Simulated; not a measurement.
## O_C (−1) in a 54-atom cell of SiC (F-43m)

How does the lattice of SiC (F-43m) respond to O_C at charge −1, and which states lie at the filling edge? The model is a cell of 54 host atoms with 1 C taken out and 1 O put in.

Calculated with an electronic-structure code; plane-wave PAW DFT, r2SCAN; relaxation and single points of a defect supercell at fixed charge in a uniform background.

### Step 1. Set-up

The cell holds 54 atoms: 27 Si, 26 C and 1 O. Its edges and angles: a = 9.242 Å, b = 9.242 Å, c = 9.242 Å, α = 60.0°, β = 60.0°, γ = 60.0°. It derives from SiC (space group F-43m). Nearest the centre at fractional (0.417, 0.417, 0.417): O28 at 0.00 Å, Si29 at 1.89 Å, Si33 at 1.89 Å, Si45 at 1.89 Å, Si27 at 1.89 Å, C46 at 3.08 Å, C34 at 3.08 Å, C16 at 3.08 Å. The cell carries charge −1.

Known beforehand: the electronic dielectric constant, 7.06, and the static one, 10.43, computed on the host (DFPT, PBEsol, on the r2SCAN cell), and a cell off the functional's own equilibrium shifts the ionic part.

The cell's shortest repeat is 9.2 Å.

The run is spin-polarised, with the moment locked to 1 μB.

### Step 2. Relaxation, r2SCAN

Random displacements of about 0.05 Å break the site symmetry at the start, so that the relaxation can reach a distorted minimum if there is one. Forces are taken on a 2×2×2 shifted mesh. The cell holds 1 electron more than the neutral one, with a uniform background that keeps it neutral on the whole. The electron count is odd, so at least one spin is unpaired; this run locks the moment at 1 μB.

Input file qm1_M1.relax/input.yaml:

```yaml
crystal:
  lattice:
    - [0.0, 6.53488873, 6.53488873]
    - [6.53488873, 0.0, 6.53488873]
    - [6.53488873, 6.53488873, 0.0]
  atoms:
    - { symbol: Si, position: [0.0, 0.0, 0.0] }
    - { symbol: C, position: [0.08333333, 0.08333333, 0.08333333] }
    - { symbol: Si, position: [0.0, 0.0, 0.33333333] }
    - { symbol: C, position: [0.08333333, 0.08333333, 0.41666667] }
    - { symbol: Si, position: [0.0, 0.0, 0.66666667] }
    - { symbol: C, position: [0.08333333, 0.08333333, 0.75] }
    - { symbol: Si, position: [0.0, 0.33333333, 0.0] }
    - { symbol: C, position: [0.08333333, 0.41666667, 0.08333333] }
    - { symbol: Si, position: [0.0, 0.33333333, 0.33333333] }
    - { symbol: C, position: [0.08333333, 0.41666667, 0.41666667] }
    - { symbol: Si, position: [0.0, 0.33333333, 0.66666667] }
    - { symbol: C, position: [0.08333333, 0.41666667, 0.75] }
    - { symbol: Si, position: [0.0, 0.66666667, 0.0] }
    - { symbol: C, position: [0.08333333, 0.75, 0.08333333] }
    - { symbol: Si, position: [0.0, 0.66666667, 0.33333333] }
    - { symbol: C, position: [0.08333333, 0.75, 0.41666667] }
    - { symbol: Si, position: [0.0, 0.66666667, 0.66666667] }
    - { symbol: C, position: [0.08333333, 0.75, 0.75] }
    - { symbol: Si, position: [0.33333333, 0.0, 0.0] }
    - { symbol: C, position: [0.41666667, 0.08333333, 0.08333333] }
    - { symbol: Si, position: [0.33333333, 0.0, 0.33333333] }
    - { symbol: C, position: [0.41666667, 0.08333333, 0.41666667] }
    - { symbol: Si, position: [0.33333333, 0.0, 0.66666667] }
    - { symbol: C, position: [0.41666667, 0.08333333, 0.75] }
    - { symbol: Si, position: [0.33333333, 0.33333333, 0.0] }
    - { symbol: C, position: [0.41666667, 0.41666667, 0.08333333] }
    - { symbol: Si, position: [0.33333333, 0.33333333, 0.33333333] }
    - { symbol: O, position: [0.41666667, 0.41666667, 0.41666667] }
    - { symbol: Si, position: [0.33333333, 0.33333333, 0.66666667] }
    - { symbol: C, position: [0.41666667, 0.41666667, 0.75] }
    - { symbol: Si, position: [0.33333333, 0.66666667, 0.0] }
    - { symbol: C, position: [0.41666667, 0.75, 0.08333333] }
    - { symbol: Si, position: [0.33333333, 0.66666667, 0.33333333] }
    - { symbol: C, position: [0.41666667, 0.75, 0.41666667] }
    - { symbol: Si, position: [0.33333333, 0.66666667, 0.66666667] }
    - { symbol: C, position: [0.41666667, 0.75, 0.75] }
    - { symbol: Si, position: [0.66666667, 0.0, 0.0] }
    - { symbol: C, position: [0.75, 0.08333333, 0.08333333] }
    - { symbol: Si, position: [0.66666667, 0.0, 0.33333333] }
    - { symbol: C, position: [0.75, 0.08333333, 0.41666667] }
    - { symbol: Si, position: [0.66666667, 0.0, 0.66666667] }
    - { symbol: C, position: [0.75, 0.08333333, 0.75] }
    - { symbol: Si, position: [0.66666667, 0.33333333, 0.0] }
    - { symbol: C, position: [0.75, 0.41666667, 0.08333333] }
    - { symbol: Si, position: [0.66666667, 0.33333333, 0.33333333] }
    - { symbol: C, position: [0.75, 0.41666667, 0.41666667] }
    - { symbol: Si, position: [0.66666667, 0.33333333, 0.66666667] }
    - { symbol: C, position: [0.75, 0.41666667, 0.75] }
    - { symbol: Si, position: [0.66666667, 0.66666667, 0.0] }
    - { symbol: C, position: [0.75, 0.75, 0.08333333] }
    - { symbol: Si, position: [0.66666667, 0.66666667, 0.33333333] }
    - { symbol: C, position: [0.75, 0.75, 0.41666667] }
    - { symbol: Si, position: [0.66666667, 0.66666667, 0.66666667] }
    - { symbol: C, position: [0.75, 0.75, 0.75] }
  host:
    repeats: [3, 3, 3]
    atoms:
      - { symbol: Si, position: [0.0, 0.0, 0.0] }
      - { symbol: C, position: [0.25, 0.25, 0.25] }
total_charge: -1
basis:
  ecutwfc: 500
  xc_grid: 2
hamiltonian:
  xc: r2scan
  pseudopotentials: { kind: paw, paw: { folder: soft_1 } }
kpoints:
  mp_grid: { grid: [2, 2, 2], shift: [0.5, 0.5, 0.5] }
magnetization:
  spin_polarized: true
  initial_magnetization: 1
  spin_locking: { lock_magnetization: hard }
scf:
  occupations: { method: fixed }
  max_iter: 60
output:
  forces: true
  charged_corrections:
    epsilon: 7.06
    static_epsilon: 10.43
    defect_position: [0.416667, 0.416667, 0.416667]
relax:
  f_tol: 0.02
  max_steps: 80
  random_displacement: { amplitude: 0.05, seed: 6035 }
checkpoint:
  write: "../qm1_M1.relax.run"
  compress: false
  write_wavefunctions: true
  write_every: 100000
```

The run is started by

```sh
$ dft run input.yaml --threads 4 --pin off --max-ram 7536MiB --backend cpu --events-out ev --progress --plain --runs-dir out
```

Numbers of over 12 decimals in the logs are rounded to 6 here.

The log of the run:

```text
[... repeated set-up lines and file paths are left out, and long positions are rounded to six places ...]
Warning: This run holds its total moment fixed (magnetization.spin_locking.lock_magnetization: hard) and mixes its density by anderson or broyden (scf.mixing.algorithm, typed or taken by auto). [...]
Engine: dft, aarch64-unknown-linux-gnu
Pseudopotentials: kind: paw
Pseudopotential: Si, paw, valence charge 4, recommended cutoff 500 eV (meta_gga), soft_1/Si.paw
Pseudopotential: C, paw, valence charge 4, recommended cutoff 500 eV (meta_gga), soft_1/C.paw
Pseudopotential: O, paw, valence charge 6, recommended cutoff 500 eV (meta_gga), soft_1/O.paw
Functional definition: r2SCAN
  parameter k0 = 0.174
  parameter k1 = 0.065
  parameter a1 = 4.9479
  exchange = r2scan_x(k0 = k0, k1 = k1, a1 = a1)
  correlation = r2scan_c
Crystal: 54 atoms, lattice volume = 558.142 Å³
Basis set: ecut = 500 eV, 14163 PW (Γ), exchange–correlation on 144×144×144 points (8 copies of the dense FFT grid, shifted against one another)
Bands: 164, of which v1, the nominal top of the filled ones, is band 110 counted from 1 (109 counted from 0)
Symmetry: 1 space group operations
k-points: 4 of 8 (time reversal used)
Non-local potential: Si, projectors of the file, l = 0: 2, l = 1: 2, l = 2: 1
Non-local potential: C, projectors of the file, l = 0: 2, l = 1: 2, l = 2: 1
Non-local potential: O, projectors of the file, l = 0: 2, l = 1: 2, l = 2: 1
PAW form: soft (Blöchl's): semilocal exchange-correlation on the pseudo side does not see the compensation charge
PAW frozen core: Si, regenerated for the run's functional (the file was generated under x = pbe(κ = 0.804, μ = 0.219515), c = pbe(β = 0.066725))
PAW frozen core: C, regenerated for the run's functional (the file was generated under x = pbe(κ = 0.804, μ = 0.219515), c = pbe(β = 0.066725))
PAW frozen core: O, regenerated for the run's functional (the file was generated under x = pbe(κ = 0.804, μ = 0.219515), c = pbe(β = 0.066725))
PAW one-centre angular grid: Si, 302 points (default); XC on 160 Gauss nodes
PAW one-centre angular grid: C, 302 points (default); XC on 219 of its mesh's 2255 points in the sphere
PAW one-centre angular grid: O, 302 points (default); XC on 160 Gauss nodes
Initial density: superposition of atomic densities (chi_scale 0.1, normalization cell, long waves kept (reshape's long-wave potential 0.47 eV rms))
Starting moments: Σ|m| = 1 μB on 54 of 54 sites
Initial wavefunctions: pseudopotential atomic-orbital guess
Functional: x = r2scan, c = r2scan; τ floored in thin density (d = 2e-4 eV/Å³)
SCF iter   1: F=—  HF=-24411.735384 eV  |F-HF|=—  |Δ(HF+E_count)|=         —  Δρ=7.48e-2 (↑7.40e-2 ↓7.48e-2)  dr2=1.80e2  dr2_τ=3.82e0  dr2_m=4.14e-3  M=1.000 μB ∫|m|=1.000 μB  β_m=1.20  ethr=3.10e-3  ⟨swp⟩=5.0  Hψ=4569  notcnv=0  defer=400
preconditioner: auto → Resta (q_TF=auto, 2.334 Å⁻¹)  ε∞=3.9  [insulator: Δε(μ)=0.067 eV  Ē_g=13.701 eV  n_scr=112 (ndim 8)  ℏωp=23.3 eV  f_vac=0.000  ε∞_Penn≈3.9]
spin=Collinear: Resta preconditioning applied to the charge; magnetization (m = ρ↑ − ρ↓) channel mixes plain (no charge-response kernel on spin).
SCF iter   2: F=—  HF=-24377.496139 eV  |F-HF|=—  |Δ(HF+E_count)|=    3.42e1  Δρ=4.18e-2 (↑4.17e-2 ↓4.18e-2)  dr2=5.57e1  dr2_τ=2.35e-1  dr2_m=7.49e-4  M=1.000 μB ∫|m|=1.016 μB  β_m=1.20  ethr=3.10e-3  ⟨swp⟩=3.4  Hψ=2730  notcnv=0  defer=410  κ⁻¹=1.0e0(r=1)
SCF iter   3: F=—  HF=-24366.026243 eV  |F-HF|=—  |Δ(HF+E_count)|=    1.15e1  Δρ=1.75e-2 (↑1.75e-2 ↓1.73e-2)  dr2=5.42e0  dr2_τ=3.33e-2  dr2_m=2.61e-3  M=1.000 μB ∫|m|=1.048 μB  β_m=1.20  ethr=3.10e-3  ⟨swp⟩=4.2  Hψ=2374  notcnv=0  defer=416  κ⁻¹=7.1e-2(r=2)
SCF iter   4: F=—  HF=-24366.188581 eV  |F-HF|=—  |Δ(HF+E_count)|=   1.62e-1  Δρ=1.09e-2 (↑1.09e-2 ↓1.09e-2)  dr2=1.56e0  dr2_τ=8.37e-3  dr2_m=1.57e-4  M=1.000 μB ∫|m|=1.035 μB  β_m=1.20  ethr=2.47e-3  ⟨swp⟩=2.8  Hψ=2198  notcnv=0  defer=419  κ⁻¹=5.1e-3(r=3)
SCF iter   5: F=—  HF=-24366.368657 eV  |F-HF|=—  |Δ(HF+E_count)|=   1.80e-1  Δρ=3.36e-3 (↑3.31e-3 ↓3.36e-3)  dr2=1.73e-1  dr2_τ=1.29e-3  dr2_m=3.11e-4  M=1.000 μB ∫|m|=1.033 μB  β_m=1.20  ethr=7.11e-4  ⟨swp⟩=2.0  Hψ=1805  notcnv=0  defer=419  κ⁻¹=6.6e-4(r=4)
SCF iter   6: F=—  HF=-24366.392634 eV  |F-HF|=—  |Δ(HF+E_count)|=   2.40e-2  Δρ=9.51e-4 (↑9.51e-4 ↓9.49e-4)  dr2=1.53e-2  dr2_τ=1.28e-4  dr2_m=6.89e-5  M=1.000 μB ∫|m|=1.032 μB  β_m=1.20  ethr=7.92e-5  ⟨swp⟩=3.4  Hψ=1715  notcnv=0  defer=420  κ⁻¹=2.1e-4(r=5)
SCF iter   7: F=—  HF=-24366.394090 eV  |F-HF|=—  |Δ(HF+E_count)|=   1.46e-3  Δρ=5.52e-4 (↑5.52e-4 ↓5.46e-4)  dr2=4.74e-3  dr2_τ=2.85e-5  dr2_m=4.68e-6  M=1.000 μB ∫|m|=1.030 μB  β_m=1.20  ethr=7.00e-6  ⟨swp⟩=2.1  Hψ=1805  notcnv=0  defer=420  κ⁻¹=9.2e-6(r=6)
SCF iter   8: F=—  HF=-24366.395144 eV  |F-HF|=—  |Δ(HF+E_count)|=   1.05e-3  Δρ=1.88e-4 (↑1.88e-4 ↓1.87e-4)  dr2=4.31e-4  dr2_τ=3.93e-6  dr2_m=1.28e-5  M=1.000 μB ∫|m|=1.030 μB  β_m=1.20  ethr=2.16e-6  ⟨swp⟩=2.5  Hψ=1934  notcnv=0  defer=420  κ⁻¹=2.6e-6(r=7)
SCF iter   9: F=—  HF=-24366.395392 eV  |F-HF|=—  |Δ(HF+E_count)|=   2.48e-4  Δρ=6.63e-5 (↑6.36e-5 ↓6.63e-5)  dr2=7.34e-5  dr2_τ=3.97e-7  dr2_m=5.91e-7  M=1.000 μB ∫|m|=1.030 μB  β_m=1.20  ethr=1.97e-7  ⟨swp⟩=2.1  Hψ=1789  notcnv=0  defer=420  κ⁻¹=6.5e-7(r=8)
SCF iter  10: F=—  HF=-24366.395414 eV  |F-HF|=—  |Δ(HF+E_count)|=   2.18e-5  Δρ=2.89e-5 (↑2.89e-5 ↓2.66e-5)  dr2=1.28e-5  dr2_τ=8.05e-8  dr2_m=1.66e-7  M=1.000 μB ∫|m|=1.030 μB  β_m=1.20  ethr=3.35e-8  ⟨swp⟩=2.2  Hψ=1790  notcnv=0  defer=420  κ⁻¹=2.6e-7(r=8)
SCF iter  11: F=-24366.395417 eV  HF=-24366.395416 eV  |F-HF|=8.02e-8  |Δ(HF+E_count)|=   2.86e-6  Δρ=1.27e-5 (↑1.24e-5 ↓1.27e-5)  dr2=2.88e-6  dr2_τ=1.33e-8  dr2_m=1.63e-8  M=1.000 μB ∫|m|=1.030 μB  ethr=4.57e-9  ⟨swp⟩=4.5  Hψ=3760  notcnv=0
SCF 1 converged in 11 iterations: F = -24366.395417 eV  dr2 = 2.88e-6
  greatest PAW one-centre occupation: 0.900 electrons in one spin orbital (limit 2), on the O atom at site 27 (counted from 0), in its partial waves of l = 0
relax step   1: F+E_penalty+E_count = -24366.39541657 eV  Δ(F+E_penalty+E_count) = +0.000e0 eV  max|allowed force component| = 2.286e0 eV/Å  Δτ_max = 0.0000 Å  (11 SCF iters, dr2 threshold 1.00e-5 eV, accepted)
[... the SCF cycles and remarks between the steps are left out from here to the last step ...]
relax step   2: F+E_penalty+E_count = -24367.84720858 eV  Δ(F+E_penalty+E_count) = -1.452e0 eV  max|allowed force component| = 1.226e0 eV/Å  Δτ_max = 0.0712 Å  (7 SCF iters, dr2 threshold 1.00e-4 eV, accepted)
[...]
SCF iter   2: F=—  HF=-24368.460696 eV  |F-HF|=—  |Δ(HF+E_count)|=   5.91e-5  Δρ=9.89e-5 (↑9.89e-5 ↓9.67e-5)  dr2=2.68e-4  dr2_τ=3.57e-7  dr2_m=3.25e-7  M=1.000 μB ∫|m|=1.058 μB  β_m=1.20  ethr=2.79e-7  ⟨swp⟩=2.0  Hψ=2252  notcnv=0  defer=419  κ⁻¹=1.0e0(r=1)
SCF iter   3: F=—  HF=-24368.460636 eV  |F-HF|=—  |Δ(HF+E_count)|=   6.07e-5  Δρ=4.87e-5 (↑4.76e-5 ↓4.87e-5)  dr2=5.27e-5  dr2_τ=1.05e-7  dr2_m=7.28e-8  M=1.000 μB ∫|m|=1.058 μB  β_m=1.20  ethr=1.22e-7  ⟨swp⟩=3.0  Hψ=1669  notcnv=0  defer=391  κ⁻¹=2.0e-1(r=2)
SCF iter   4: F=—  HF=-24368.460402 eV  |F-HF|=—  |Δ(HF+E_count)|=   2.34e-4  Δρ=1.89e-5 (↑1.77e-5 ↓1.89e-5)  dr2=6.43e-6  dr2_τ=2.23e-8  dr2_m=8.08e-8  M=1.000 μB ∫|m|=1.057 μB  β_m=1.20  ethr=2.41e-8  ⟨swp⟩=2.0  Hψ=1587  notcnv=0  defer=391  κ⁻¹=8.9e-3(r=3)
SCF iter   5: F=—  HF=-24368.460404 eV  |F-HF|=—  |Δ(HF+E_count)|=   2.41e-6  Δρ=7.67e-6 (↑7.09e-6 ↓7.67e-6)  dr2=9.39e-7  dr2_τ=3.50e-9  dr2_m=7.97e-9  M=1.000 μB ∫|m|=1.057 μB  β_m=1.20  ethr=2.94e-9  ⟨swp⟩=3.0  Hψ=1804  notcnv=0  defer=391  κ⁻¹=6.0e-4(r=4)
SCF iter   6: F=—  HF=-24368.460404 eV  |F-HF|=—  |Δ(HF+E_count)|=   3.43e-7  Δρ=3.80e-6 (↑3.77e-6 ↓3.80e-6)  dr2=2.70e-7  dr2_τ=7.73e-10  dr2_m=2.75e-9  M=1.000 μB ∫|m|=1.057 μB  β_m=1.20  ethr=4.29e-10  ⟨swp⟩=2.0  Hψ=1709  notcnv=0  defer=391  κ⁻¹=2.7e-4(r=5)
SCF iter   7: F=—  HF=-24368.460405 eV  |F-HF|=—  |Δ(HF+E_count)|=   9.58e-8  Δρ=1.40e-6 (↑1.40e-6 ↓1.18e-6)  dr2=3.08e-8  dr2_τ=1.96e-10  dr2_m=9.05e-10  M=1.000 μB ∫|m|=1.057 μB  β_m=1.20  ethr=4.57e-11  ⟨swp⟩=4.6  Hψ=3763  notcnv=0  κ⁻¹=8.5e-5(r=6)
SCF iter   8: F=-24368.460405 eV  HF=-24368.460405 eV  |F-HF|=8.33e-10  |Δ(HF+E_count)|=   1.22e-8  Δρ=5.07e-7 (↑4.75e-7 ↓5.07e-7)  dr2=4.54e-9  dr2_τ=1.98e-11  dr2_m=6.64e-11  M=1.000 μB ∫|m|=1.057 μB  ethr=1.41e-11  ⟨swp⟩=4.0  Hψ=3061  notcnv=0
SCF 10 converged in 8 iterations: F = -24368.460405 eV  dr2 = 4.54e-9
relax step  10: F+E_penalty+E_count = -24368.46040459 eV  Δ(F+E_penalty+E_count) = -2.360e-4 eV  max|allowed force component| = 1.521e-2 eV/Å  Δτ_max = 0.0081 Å  (8 SCF iters, accepted)
NSCF: frozen V_eff on 4 k-points
the band table was solved once a step of the walk had ended and its energy, with any forces and stress, was formed, with the checks that follow a solve (7505 applications of the Hamiltonian). They found nothing against the state; [...]
iter 1 solved again at ethr=2.08e-12 eV; its pass at ethr=3.10e-3 eV (dr2=4.56e-9 eV) is discarded
SCF iter   1: F=—  HF=-24368.460405 eV  |F-HF|=—  |Δ(HF+E_count)|=         —  Δρ=5.07e-7 (↑4.75e-7 ↓5.07e-7)  dr2=4.54e-9  dr2_τ=1.99e-11  dr2_m=6.62e-11  M=1.000 μB ∫|m|=1.057 μB  β_m=1.20  ethr=2.08e-12  ⟨swp⟩=2.4  Hψ=4543  notcnv=0
SCF iter   2: F=-24368.460405 eV  HF=-24368.460405 eV  |F-HF|=6.84e-10  |Δ(HF+E_count)|=  9.71e-10  Δρ=3.63e-7 (↑3.58e-7 ↓3.63e-7)  dr2=2.39e-9  dr2_τ=8.37e-12  dr2_m=4.89e-12  M=1.000 μB ∫|m|=1.057 μB  ethr=2.07e-12  ⟨swp⟩=2.1  Hψ=2221  notcnv=0
SCF 11 converged in 2 iterations: F = -24368.460405 eV  dr2 = 2.39e-9
NSCF: frozen V_eff on 4 k-points
the band table was solved once a step of the walk had ended and its energy, with any forces and stress, was formed, with the checks that follow a solve (4866 applications of the Hamiltonian). They found nothing against the state; [...]
SCF converged after 2 iterations
Stability not checked: this state was not tested for a lower state beside it, because the mixer in use, unlike msr1, does not test its closes by its own steps (another_mixer; see scf.mixing.algorithm and scf.lower_state_search)
Magnetization: 1.0000 μB (110.0000 up, 109.0000 down)
Absolute magnetization: 1.0596 μB (∫|ρ↑−ρ↓|, with the PAW one-centre terms)
Spin contamination: 0.0125 ħ² per cell (⟨S²⟩ above its minimum at these occupations)
Per-site moments (μB) at R_I (Å): [(0.00308145, 0.774671), (0.00661378, 0.771518), (0.0062528, 0.777266), [... 51 left out ...]
Free energy (F): -24368.460405 eV
Harris-Foulkes:  -24368.460405 eV  (|F-HF|=6.84e-10)
Internal energy: -24368.460405 eV  (E = F + TS)
E sigma→0 (E₀):  -24368.460405 eV
Fermi energy:    12.051176 (↑ 12.066669, ↓ 11.400743) eV
--- Per-component energies (eV) ---
  E_band       = 670.422024
  E_kinetic    = 3713.510266
  E_local      = -2874.788104  (includes V_loc(G=0)·N_el)
  E_nonlocal   = 1218.444263
  E_hartree    = 993.369981
  E_xc         = -2773.545467
  E_vxc        = -3235.446858  (∫ρ·V_xc dr)
  E_paw        = -16801.594579  (= ΣΔE_a)
  E_vpaw       = -290.950138  (= ΣTr[D̂ρ^β])
  E_aug_tail   = 0.000656  (compensation charges beyond the density's cutoff)
  E_vtau       = 152.912066  (kinetic-family band-sum trace: ∫τ·v_τ [+ j·A + Jᵃ·Aᵃ] dr)
  E_ewald      = -7841.117664
  E_core_change = -2.739756  (= ΣΔE_core)
  E_smearing   = -0.000000  (= −TS)
  E_closure    = 0.000000  (closes the sum)
  E_deformation_potential = -18.035865  (in the stress; not in F)
  Σ components = -24368.460405   (vs F -24368.460405, Δ=0.00e0)
--- Forces (eV/Å), atoms counted from 1 ---
  atom   1  Si     0.00199282     0.00254171     0.00174628
  atom   2  C      0.00044056    -0.00209723     0.00149284
  [... 9 atoms left out ...]
  atom  12  C     -0.00705083     0.01046686     0.00484868
  [... 3 atoms left out ...]
  atom  16  C     -0.00006214     0.00138356     0.00036710
  [... 10 atoms left out ...]
  atom  27  Si    -0.00073797    -0.01263105    -0.00205974
  atom  28  O      0.01031430    -0.00880512     0.01026957
  atom  29  Si     0.01494738     0.00042694    -0.00881192
  atom  30  C      0.00488080     0.00650443     0.00379235
  [... 2 atoms left out ...]
  atom  33  Si    -0.01044533     0.00140525    -0.01080479
  atom  34  C      0.00216171     0.00692606     0.00256405
  [... 10 atoms left out ...]
  atom  45  Si    -0.00756993     0.00008232     0.01529131
  atom  46  C      0.00279660     0.00565991     0.00456680
  [... 8 atoms left out ...]
  max |Σ_I F_I| component: 4.26e-3 eV/Å
--- Charged-cell corrections in eV (Makov–Payne, q = -1.000 e, ε = 10.430) ---
  F (periodic)     = -24368.460405  (uncorrected; the corrections below are reported, never added to it)
  E_corr1          = +0.242156  (monopole, q²α_M/2εL)
  F Makov-Payne    = -24368.218248  (F + E_corr1; no measured alignment; for a localised charge, not one spread in a band: unchecked)
  no potential alignment in this run, which stands beside a crystal: run the host's input off dft write-host-input, and read the two finished runs by dft place-levels (neither reads a slab, a wire or a sheet, whose cell leaves a vacuum)
--- Band table (eV; the first three rows and the last of 8) ---
  k-point 0 ↑: bands = ["-12.3477", "-6.6668", "-5.6309", "-5.0280", [... 156 left out ...] "18.0565", "18.1320", "18.1724", "18.3034"]
  k-point 1 ↑: bands = ["-12.3476", "-6.3310", "-5.9706", "-5.5972", [... 156 left out ...] "17.9171", "18.0152", "18.1321", "18.2127"]
  [... further k-points left out ...]
--- Relaxed structure (10 steps of the walk, 9 accepted, 0 SCFs on fresh bases) ---
  F+E_penalty+E_count = -24368.46040459 eV   max|allowed force component| = 1.521e-2 eV/Å
  atoms:
    - { symbol: Si, position: [-0.001367, 0.000163, 0.000495] }
    - { symbol: C, position: [0.080563, 0.085157, 0.082439] }
    [... 9 atoms left out ...]
    - { symbol: C, position: [0.084671, 0.416610, 0.747857] }
    [... 3 atoms left out ...]
    - { symbol: C, position: [0.075290, 0.751054, 0.420500] }
    [... 10 atoms left out ...]
    - { symbol: Si, position: [0.331167, 0.326243, 0.333027] }
    - { symbol: O, position: [0.426952, 0.382351, 0.428824] }
    - { symbol: Si, position: [0.331162, 0.326355, 0.676118] }
    - { symbol: C, position: [0.416245, 0.416570, 0.747865] }
    [... 2 atoms left out ...]
    - { symbol: Si, position: [0.309827, 0.734397, 0.311701] }
    - { symbol: C, position: [0.418705, 0.751286, 0.420576] }
    [... 10 atoms left out ...]
    - { symbol: Si, position: [0.674253, 0.326358, 0.333025] }
    - { symbol: C, position: [0.746001, 0.416570, 0.418117] }
    [... 8 atoms left out ...]
```

Elapsed: 7.9 min, on 4 threads of Arm Neoverse V2, shared host; peak memory 3.2 GiB; 31 min of CPU time.

Step by step:

| step | energy less that of the first step (eV) | largest force component (eV/Å) |
| --- | --- | --- |
| 1 | 0.0000 | 2.2856 |
| 2 | -1.4518 | 1.2262 |
| 3 | -1.9703 | 0.1663 |
| 4 | -1.9850 | 0.1732 |
| 5 | -2.0136 | 0.3479 |
| 6 | -2.0410 | 0.3212 |
| 7 | -1.9855 | 1.0308 |
| 8 | -2.0645 | 0.0368 |
| 9 | -2.0648 | 0.0530 |
| 10 | -2.0650 | 0.0152 |

Relaxation step 7 was tried and not accepted.

The atoms that moved most (Å, from the sites as typed, ahead of the random displacement, the mean shift of all atoms taken out):

| atom | dx | dy | dz | length |
| --- | --- | --- | --- | --- |
| Si33 | 0.296 | -0.293 | 0.295 | 0.511 |
| O28 | -0.151 | 0.148 | -0.151 | 0.259 |
| Si27 | -0.054 | -0.014 | -0.054 | 0.078 |
| Si29 | 0.010 | 0.049 | -0.053 | 0.073 |
| Si45 | -0.053 | 0.049 | 0.010 | 0.073 |
| C34 | 0.028 | 0.041 | 0.028 | 0.057 |
| C16 | 0.026 | -0.026 | -0.039 | 0.054 |
| C32 | -0.039 | -0.026 | 0.026 | 0.054 |

The largest force component ends at 0.0152 eV/Å, within the tolerance of 0.02 eV/Å. The energy fell by 2.06 eV, counted from the randomly displaced start.

Neighbours of O28 at the end:

| atom | distance (Å) |
| --- | --- |
| Si29 | 1.878 |
| Si45 | 1.878 |
| Si27 | 1.881 |
| Si33 | 2.656 |
| C22 | 2.876 |
| C40 | 2.879 |
| C24 | 2.879 |
| C12 | 3.067 |
| C44 | 3.067 |
| C10 | 3.067 |
| C26 | 3.067 |
| C30 | 3.068 |
| C46 | 3.068 |

Among the bonds that opened: Si33–O28 1.89 to 2.66 Å.

(Part 1 of 2 ends here.)

[Logs are printed without paths, hosts, clocks, repeated set-up lines and the standing remarks that a program may print on its own settings, such as how far it seeks lower states.]

[Hosts, paths, dates, database ids (printed as entryN), source tags and the programs' standing remarks are cut or masked in the printed files.]

[A defect's name tells the site on which it was built; relaxed atoms can leave that site.]

[For some hosts the program warned that the k-mesh of the response run may be too coarse for force constants and the static dielectric constant; such warnings are not shown here.]
